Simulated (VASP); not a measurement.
# InSb: depths and masses of the two heavier hole branches along Γ-K, from Γ-X and Γ-L

Multiband models of InSb infrared detectors often start from a valence band without spin-orbit coupling, which is added afterwards. The valence top of this zinc-blende crystal is then threefold at Γ, with states that transform like x, y and z. Along Γ-X and Γ-L it splits into a twofold heavy branch and a single light one; along Γ-K all three separate. The question is whether the two twofold branches alone fix the two heavier branches along Γ-K, and what depths and masses these have.

## Three constants for three states

Let depth below the valence top count as positive. Second-order k·p theory gives the matrix

$$H_{ij}=\frac{\hbar^2}{2m_0}\left[-k^2\delta_{ij}+\frac{2}{m_0}\sum_n\frac{\langle i|\mathbf{k\cdot p}|n\rangle\langle n|\mathbf{k\cdot p}|j\rangle}{E_n-E_v}\right]$$

where $n$ runs over all states outside the threefold set. Terms beyond $k^2$ and spin-orbit coupling are dropped here. Cubic symmetry leaves three constants. In units of $\hbar^2/2m_0$,

$$H_{xx}=Lk_x^2+M(k_y^2+k_z^2),\qquad H_{xy}=Nk_xk_y,$$

and the other elements follow by exchanging axes. Each branch has the depth $\hbar^2k^2/2m_0$ times a coefficient, which is its inverse mass $m_0/m$:

- Along [100], the twofold branch has $M$.
- Along [111], the twofold branch has $D=(L+2M-N)/3$.
- Along [110], the state (0,0,1) has $M$, the state (1,−1,0) has $(L+M-N)/2$, and the light state (1,1,0) has $(L+M+N)/2$.

The heavier branches contain $L$ and $N$ only as a difference, and the [111] branch supplies it:

$$L-N=3D-2M,\qquad \frac{m_0}{m_b}=\frac{L+M-N}{2}=\frac{3D-M}{2}.$$

The light branch would add knowledge of $L+N$, which neither heavier branch uses. The physical reason is that the s-like conduction state, at the direct gap $E_0$, couples only to the p state pointing along $\mathbf{k}$. It adds the same term $E_P/E_0$ to $L$ and to $N$, where $E_P$ measures the squared momentum matrix element. This term cancels in $L-N$ and is absent from $M$, so to this order the heavier branches do not depend on the small direct gap.

| quantity | symbol | value | unit | origin |
| --- | --- | --- | --- | --- |
| first path point along Γ-X, [100] | $k_{100}$ | 0.1078 | 1/Å | computed [1] |
| depth of the twofold branch below the valence top there | $E_{100}$ | 121.1 | meV | computed [1] |
| first path point along Γ-L, [111] | $k_{111}$ | 0.09332 | 1/Å | computed [1] |
| depth of the twofold branch there | $E_{111}$ | 42.20 | meV | computed [1] |
| first path point along Γ-K, [110] | $k_{110}$ | 0.1143 | 1/Å | computed [1] |
| direct gap at Γ (context) | $E_0$ | 0.5177 | eV | computed [1] |
| cubic lattice constant (context) | $a$ | 6.478 | Å | from the cell |

[1] Computed: VASP 6.6.1, plane waves and PAW, Kohn-Sham DFT, TB-mBJ.

Constants: $\hbar^2/2m_0$ = 3.81 eV Å².

## From the two computed directions to the third

The [100] depth, converted from meV to eV, gives

$$M=\frac{E_{100}}{(\hbar^2/2m_0)\,k_{100}^2}=\frac{0.1211}{3.81\times0.1078^2}=2.735,$$

and hence a mass $m_{100}=m_0/2.735=0.366\,m_0$. The [111] depth gives

$$D=\frac{E_{111}}{(\hbar^2/2m_0)\,k_{111}^2}=\frac{0.04220}{3.81\times0.09332^2}=1.272,$$

or $m_{111}=m_0/1.272=0.786\,m_0$. The difference of the two remaining constants is

$$L-N=3\times1.272-2\times2.735=-1.65.$$

For the (1,−1,0) branch along [110],

$$\frac{m_0}{m_b}=\frac{3\times1.272-2.735}{2}=0.540,$$

so its mass is about $1.9\,m_0$. Its depth at the first path point is

$$E_b=0.540\times3.81\ \text{eV Å}^2\times(0.1143\ \text{Å}^{-1})^2=26.9\ \text{meV}.$$

The (0,0,1) branch keeps the [100] mass, $0.366\,m_0$, and lies at

$$E_c=2.735\times3.81\ \text{eV Å}^2\times(0.1143\ \text{Å}^{-1})^2=136\ \text{meV}.$$

## How far the parabolas can be trusted

The inverse mass of the (1,−1,0) branch is a difference of two larger terms, which magnifies errors. Raising $D$ by 1% raises $E_b$ by about 3.5%; raising $M$ by 1% lowers it by about 2.5%.

The main doubt is curvature beyond $k^2$, since $M$ and $D$ were read at finite $k$. As a state sinks, its distance to the conduction states grows, and its coupling term shrinks by roughly the depth divided by that distance. For the p-like conduction states the distance at Γ is roughly 3 eV in the full calculation. This suggests that $M$ is read about 4% too low and $D$ about 1% too low. The first error makes $E_b$ too large by about 3 meV, the second makes it too small by about 1 meV. The net shift, some 2 meV downwards, is too rough to apply as a correction, because the conduction states also move with $k$. An error bar of 4 meV covers it with room for that movement.

For the (0,0,1) branch most of this curvature is already contained in $M$, because the [100] point lies at nearly the same $k$. Another effect comes in here. The mirror plane that contains [110] exchanges x and y, and both (0,0,1) and (1,1,0) are even under it. Zinc blende therefore allows them to mix at higher order in $k$. The deeper light branch pushes (0,0,1) up, while the s-like conduction state pushes it down. A net shift of a few meV is a conjecture, and it sets the bar at 5 meV. The (1,−1,0) state is odd under the mirror and escapes this mixing.

These bars apply to a TB-mBJ calculation without spin-orbit coupling. In real InSb the spin-orbit splitting exceeds both depths and mixes the three branches along [110], so $1.9\,m_0$ is not the heavy-hole mass an experiment would find there.

## Committed values

At the first path point along Γ-K, $k_{110}=0.1143\ \text{Å}^{-1}$, the worked values stand:

- **Branch (1,−1,0):** depth $27\pm4$ meV.
- **Branch (0,0,1):** depth $136\pm5$ meV.

## Both bars held, one with little room

| quantity | this estimate | held against | unit | estimate less reference |
| --- | --- | --- | --- | --- |
| depth along [110], branch (1,−1,0) | 26.9 | 25.3 (a) | meV | +1.6 (+6.3 %) |
| depth along [110], branch (0,0,1) | 136 | 140 (a) | meV | −4.0 (−2.9 %) |

(a) Full calculation, as in [1].

The (1,−1,0) branch misses by 1.6 meV against a bar of 4 meV, the (0,0,1) branch by 4.0 meV against 5 meV. The reference uses the same method as the input, so it tests the step to a third direction, not TB-mBJ.

For (1,−1,0), the miss has the sign and size of the 2 meV shift I declined to apply, but my route to that shift was faulty. The shrinking acts on the coupling term, which exceeds the inverse mass by one, so $M$ is read roughly 5% too low and $D$ about 2%, not 4% and 1%. I also left out the bending of the predicted branch itself. It is small, because along [110] symmetry forbids this state to couple directly to the p-like conduction states, and the states it does couple to directly lie much further away. With both mended, the shift is still about 2 meV. The branch is thus slightly flatter than estimated, with a mass at this point near $2\,m_0$ instead of $1.9\,m_0$.

For (0,0,1), the same bending cannot be the cause: at the slightly longer [110] wave vector it would make the branch shallower than estimated, and the reference is deeper. The miss must come from higher-order terms that differ between [100] and [110]. Several such terms exist, and one depth cannot tell them apart.

## Where the formula holds

The relation between the three directions holds without spin-orbit coupling and at depths small against the roughly 3 eV to the p-like conduction states. Here, at depths up to 140 meV, it is good to a few meV.

In real InSb the separate branches would return only at depths well above the spin-orbit splitting, where the parabolas have already failed, so no range of temperature or doping makes these masses those of real holes. Thermal holes, and those from ordinary doping, sit near a fourfold top with mixed heavy and light bands. There $L$, $M$ and $N$ still serve as input to a matrix that includes spin-orbit coupling and, because the gap is small, the conduction state as well: the eight-band model.

Cost of the run (VASP, SCF and bands, TB-mBJ, InSb, 2 atoms, k-mesh 6×6×6, cutoff 350 eV): 15 s of wall time on 4 MPI ranks of Intel Xeon 6975P-C (Granite Rapids), shared host.

[Starting structures of one or more of these runs were taken from the Crystallography Open Database.]
